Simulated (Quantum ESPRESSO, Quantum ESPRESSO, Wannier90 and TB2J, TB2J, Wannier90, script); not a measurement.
## FePt: do exchange couplings predict the energies of magnetic orders?

Aim: exchange couplings of FePt from a Wannier model, and a test of them on the energies of other orders.

Program: Quantum ESPRESSO, Wannier90 and TB2J. Level of theory: PBE, plane waves, collinear spins. Results are calculated unless marked as measured.

Report form: the programs' logs are mostly left out.

### Step 1. The structure

Symmetry: P4/mmm, No. 123, tetragonal system. Conventional cell: a = 2.724 Å, b = 2.724 Å, c = 3.720 Å, α = 90.00°, β = 90.00°, γ = 90.00°. Nearest to Fe lie 8 Pt at 2.68 Å and 4 Fe at 2.72 Å. Nearest to Pt lie 8 Fe at 2.68 Å and 4 Pt at 2.72 Å. Farther neighbours are not listed.

The cell is taken from the Crystallography Open Database. 

### Step 2. Collinear state

Isotropic couplings come from the two spin channels of a collinear state, so this run has no spin–orbit coupling. It also sets the energy scale for the windows.

Starting order: parallel moments.

File scf.in:

```
&control
  calculation = 'scf', prefix = 'w', outdir = './tmp', pseudo_dir = './pseudo'
/
&system
  ibrav = 0, nat = 2, ntyp = 2
  ecutwfc = 92
  occupations = 'smearing', smearing = 'mv', degauss = 0.009996
  nbnd = 29
  nspin = 2
  starting_magnetization(1) = 0.262
/
&electrons
  conv_thr = 1e-09, mixing_beta = 0.4, mixing_mode = 'plain', electron_maxstep = 100
/
CELL_PARAMETERS angstrom
 2.72350000 0.00000000 0.00000000
 0.00000000 2.72350000 0.00000000
 0.00000000 0.00000000 3.72000000
ATOMIC_SPECIES
 Fe 1.0 Fe.upf
 Pt 1.0 Pt.upf
ATOMIC_POSITIONS crystal
 Fe 0.00000000 0.00000000 0.00000000
 Pt 0.50000000 0.50000000 0.50000000
K_POINTS automatic
 8 8 6 0 0 0
```

Launch:

```sh
$ OMP_NUM_THREADS=1 mpirun -n 4 pw.x -nk 4 -in scf.in > scf.out
```

The job ended after 26 s (4 MPI ranks of Intel Xeon at 2.60GHz (Ice Lake), shared host).

Numbers from this step:

```yaml
fermi_energy: 20.63 eV
magnetization: 3.39 μB
absolute_magnetization: 3.57 μB
```

Spin moment in the sphere by atom:

```csv
atom,spin moment in the sphere (μB)
Fe1,3.05
Pt2,0.41
```

The run ends ferromagnetic, in the typed pattern.

### Step 3. States on the Wannier mesh

This interface needs every point of a uniform mesh, without symmetry, and many empty states for the outer window.

File nscf.in:

```
&control
  calculation = 'nscf', prefix = 'w', outdir = './tmp', pseudo_dir = './pseudo', verbosity = 'low'
/
&system
  ibrav = 0, nat = 2, ntyp = 2
  ecutwfc = 92
  occupations = 'smearing', smearing = 'mv', degauss = 0.009996
  nbnd = 46
  nspin = 2
  starting_magnetization(1) = 0.262
  nosym = .true., noinv = .true.
/
&electrons
  conv_thr = 1e-09, mixing_beta = 0.4, mixing_mode = 'plain', electron_maxstep = 100, diago_full_acc = .true.
/
CELL_PARAMETERS angstrom
 2.72350000 0.00000000 0.00000000
 0.00000000 2.72350000 0.00000000
 0.00000000 0.00000000 3.72000000
ATOMIC_SPECIES
 Fe 1.0 Fe.upf
 Pt 1.0 Pt.upf
ATOMIC_POSITIONS crystal
 Fe 0.00000000 0.00000000 0.00000000
 Pt 0.50000000 0.50000000 0.50000000
K_POINTS crystal
100
 0.0000000000 0.0000000000 0.0000000000 0.01000000
 0.0000000000 0.0000000000 0.2500000000 0.01000000
 0.0000000000 0.0000000000 0.5000000000 0.01000000
 ... (the rest of the uniform mesh)
```

Launch:

```sh
$ OMP_NUM_THREADS=1 mpirun -n 4 pw.x -nk 4 -in nscf.in > nscf.out
```

It took 41 s on 4 MPI ranks.

### Step 4. The interface to Wannier90, spin up

Overlaps and projections are written for Wannier90; the same call with spin_component = 'down' serves the other channel.

File pw2wan.in:

```
&inputpp
  outdir = './tmp', prefix = 'w', seedname = 'w_up'
  write_mmn = .true., write_amn = .true., spin_component = 'up'
/
```

Launch:

```sh
$ OMP_NUM_THREADS=1 mpirun -n 4 pw2wannier90.x -in pw2wan.in > pw2wannier90_up.out
```

Run time: 12 s. Hardware: 4 MPI ranks.

### Step 5. Wannier90, spin up

The subspace is chosen for smoothness across the zone with the frozen states kept; with no localisation steps the functions are the projections of the trial orbitals on that subspace.

File w_up.win:

```
num_wann = 18
num_bands = 38
exclude_bands = 1-8
dis_win_max = 66.37
dis_froz_max = 23.63
dis_num_iter = 200
dis_conv_tol = 1e-7
dis_mix_ratio = 0.8
num_iter = 0
conv_tol = 1e-6
conv_window = 4
num_print_cycles = 50
guiding_centres = true
write_hr = true
write_xyz = true
begin projections
f=0.000000,0.000000,0.000000:s;p;d
f=0.500000,0.500000,0.500000:s;p;d
end projections
begin unit_cell_cart
ang
 2.72350000 0.00000000 0.00000000
 0.00000000 2.72350000 0.00000000
 0.00000000 0.00000000 3.72000000
end unit_cell_cart
begin atoms_frac
Fe 0.00000000 0.00000000 0.00000000
Pt 0.50000000 0.50000000 0.50000000
end atoms_frac
mp_grid = 5 5 4
begin kpoints
 0.0000000000 0.0000000000 0.0000000000
 0.0000000000 0.0000000000 0.2500000000
 0.0000000000 0.0000000000 0.5000000000
 ... (the rest of the uniform mesh)
end kpoints
```

Launch:

```sh
$ OMP_NUM_THREADS=1 mpirun -n 4 wannier90.x w_up > wannier90_up.out
```

Read from the output:

```yaml
gauge_invariant_spread: 11.74 Å²
diagonal_spread: 0 Å²
off_diagonal_spread: 9.059 Å²
total_spread: 20.79 Å²
```

Interpolated by postw90 (geninterp) along a path through the zone, the model misses the run's bands near the Fermi energy by 39 meV r.m.s. (205 meV at most).

### Step 6. Wannier90, spin down

w_dn.win is the same file as w_up.win; the overlaps are those of the other spin channel.

Launch:

```sh
$ OMP_NUM_THREADS=1 mpirun -n 4 wannier90.x w_dn > wannier90_dn.out
```

Read from the output:

- gauge-invariant spread: 12.07 Å²
- diagonal spread: 0 Å²
- off-diagonal spread: 9.314 Å²
- total spread: 21.38 Å²

Interpolated by postw90 (geninterp) along a path through the zone, the model misses the run's bands near the Fermi energy by 13 meV r.m.s. (93 meV at most).

### Step 7. Couplings by TB2J, mesh 9×9×7

TB2J builds Green's functions from the two spin models and rotates the on-site exchange splitting of each magnetic atom.

Launch:

```sh
$ OMP_NUM_THREADS=1 wann2J.py --posfile POSCAR --efermi 20.6301 --kmesh 9 9 7 --elements Fe --prefix_up w_up --prefix_down w_dn --emin -10.8 --nz 60 --rcut 8 --np 1 --output_path TB2J_results > tb2j.out
```

The first shells (meV; mean, least and largest); the sums below use all pairs:

```csv
pair,distance (Å),pairs,mean,least,largest
Fe-Fe,2.724,4,4.28,4.28,4.28
Fe-Fe,3.720,2,4.05,4.05,4.05
Fe-Fe,3.852,4,6.72,6.72,6.72
Fe-Fe,4.610,8,1.71,1.70,1.71
Fe-Fe,5.355,8,-4.17,-4.18,-4.16
Fe-Fe,5.447,4,-1.02,-1.02,-1.02
Fe-Fe,6.090,8,-0.511,-0.514,-0.507
Fe-Fe,6.596,8,0.0626,0.0615,0.0638
```

A run on the coarser mesh 5×5×5 gave 9.19 meV for the first shell, so the couplings aren't converged in the mesh.

### Step 8. Order with parallel moments +

Each order is converged on its own, with no rigid moments, to test what the couplings predict.

File order.in:

```
&control
  calculation = 'scf', prefix = 'w', outdir = './tmp', pseudo_dir = './pseudo'
/
&system
  ibrav = 0, nat = 2, ntyp = 2
  ecutwfc = 92
  occupations = 'smearing', smearing = 'mv', degauss = 0.009996
  nspin = 2
  starting_magnetization(1) = 0.262
/
&electrons
  conv_thr = 1e-07, mixing_beta = 0.25, mixing_mode = 'local-TF', electron_maxstep = 100
/
CELL_PARAMETERS angstrom
 2.72350000 0.00000000 0.00000000
 0.00000000 2.72350000 0.00000000
 0.00000000 0.00000000 3.72000000
ATOMIC_SPECIES
 Fe 1.0 Fe.upf
 Pt 1.0 Pt.upf
ATOMIC_POSITIONS crystal
 Fe 0.00000000 0.00000000 0.00000000
 Pt 0.50000000 0.50000000 0.50000000
K_POINTS automatic
 11 11 8 0 0 0
```

Launch:

```sh
$ OMP_NUM_THREADS=1 mpirun -n 4 pw.x -nk 4 -in order.in > order.out
```

The job ended after 24 s (4 MPI ranks; 94 s of CPU time).

The typed signs were kept, and the largest moment is 3.04 μB.

### Step 9. Order antiferro q=(1/2,1/2,1/2) +−

The next order is run with the same settings on a mesh of roughly like spacing.

File order.in:

```
&control
  calculation = 'scf', prefix = 'w', outdir = './tmp', pseudo_dir = './pseudo'
/
&system
  ibrav = 0, nat = 4, ntyp = 3
  ecutwfc = 92
  occupations = 'smearing', smearing = 'mv', degauss = 0.009996
  nspin = 2
  starting_magnetization(1) = 0.262
  starting_magnetization(2) = -0.262
/
&electrons
  conv_thr = 1e-07, mixing_beta = 0.25, mixing_mode = 'local-TF', electron_maxstep = 100
/
CELL_PARAMETERS angstrom
 5.44700000 0.00000000 0.00000000
 2.72350000 2.72350000 0.00000000
 2.72350000 0.00000000 3.72000000
ATOMIC_SPECIES
 Fe1 1.0 Fe.upf
 Fe2 1.0 Fe.upf
 Pt 1.0 Pt.upf
ATOMIC_POSITIONS crystal
 Fe1 0.00000000 0.00000000 0.00000000
 Fe2 0.50000000 0.00000000 0.00000000
 Pt 0.75000000 0.50000000 0.50000000
 Pt 0.25000000 0.50000000 0.50000000
K_POINTS automatic
 11 11 11 0 0 0
```

It took 4.5 min on 4 MPI ranks.

The typed signs were kept, and the largest moment is 3.05 μB.

### Step 10. Order antiferro q=(0,1/2,0) +−

This run holds the same structure in another cell (a 5.447 → 2.724 Å, b 3.852 → 5.447 Å, c 4.610 → 3.720 Å, α 65.3 → 90.0°, β 53.8 → 90.0°, γ 45.0 → 90.0°).

order.in, as its differences from that of step 9:

```diff
@@ -15,5 +15,5 @@
 CELL_PARAMETERS angstrom
- 5.44700000 0.00000000 0.00000000
- 2.72350000 2.72350000 0.00000000
- 2.72350000 0.00000000 3.72000000
+ 2.72350000 0.00000000 0.00000000
+ 0.00000000 5.44700000 0.00000000
+ 0.00000000 0.00000000 3.72000000
 ATOMIC_SPECIES
@@ -24,6 +24,6 @@
  Fe1 0.00000000 0.00000000 0.00000000
- Fe2 0.50000000 0.00000000 0.00000000
- Pt 0.75000000 0.50000000 0.50000000
- Pt 0.25000000 0.50000000 0.50000000
+ Fe2 0.00000000 0.50000000 0.00000000
+ Pt 0.50000000 0.25000000 0.50000000
+ Pt 0.50000000 0.75000000 0.50000000
 K_POINTS automatic
- 11 11 11 0 0 0
+ 11 6 8 0 0 0
```

It took 2.7 min on 4 MPI ranks; 11 min of CPU time.

The typed signs were kept, and the largest moment is 3.02 μB.

### Step 11. The test

With E = −Σ J e·e over ordered pairs, the couplings give each order's energy by summing J times the product of the signs. Wavevectors q are fractions of the reciprocal vectors of the primitive cell. Both columns are counted from the first order, in meV a magnetic atom.

```csv
order,largest moment (μB),self-consistent,from the couplings
ferro +,3.04,0.0,0.0
"antiferro q=(1/2,1/2,1/2) +−",3.05,69.8,-14.8
"antiferro q=(0,1/2,0) +−",3.02,31.9,14.8
```

### Step 12. Outcome

| Property | Result |
| --- | --- |
| energy of antiferro q=(1/2,1/2,1/2) +− above the first order | 69.8 meV self-consistent, -14.8 meV from the couplings |
| energy of antiferro q=(0,1/2,0) +− above the first order | 31.9 meV self-consistent, 14.8 meV from the couplings |

**Reading.** For antiferro q=(1/2,1/2,1/2) +− the couplings predict -14.8 meV and the self-consistent runs give 69.8 meV, the opposite sign. For antiferro q=(0,1/2,0) +− the couplings predict 14.8 meV and the self-consistent runs give 31.9 meV, a ratio of 0.46. Of the orders run, ferro + lies lowest, which the couplings don't find. The couplings rank the two other orders the wrong way round. The couplings aren't converged in the mesh, so the ratios are rough. The couplings reach to 7.9 Å, describe small rotations about one state, and rest on the on-site splitting alone; TB2J also has known faults with misplaced Wannier centres. Other orders than these were not tried.

[Logs and program files are shortened in this print: banners, set-up blocks, solver, clock and traceback lines can be left out without a mark of their own.]

[Logs are printed without paths, hosts, clocks, repeated set-up lines and the standing remarks that a program may print on its own settings, such as how far it seeks lower states.]

[Hosts, paths, dates, database ids (printed as entryN), source tags and the programs' standing remarks are cut or masked in the printed files.]

[Where a cell is said to come from a database of computed structures, the database is the Materials Project.]

[Lattice constants of own cells that a recipe calls measured were typed without a cited source.]

[This study's Quantum ESPRESSO runs used version 7.5.]
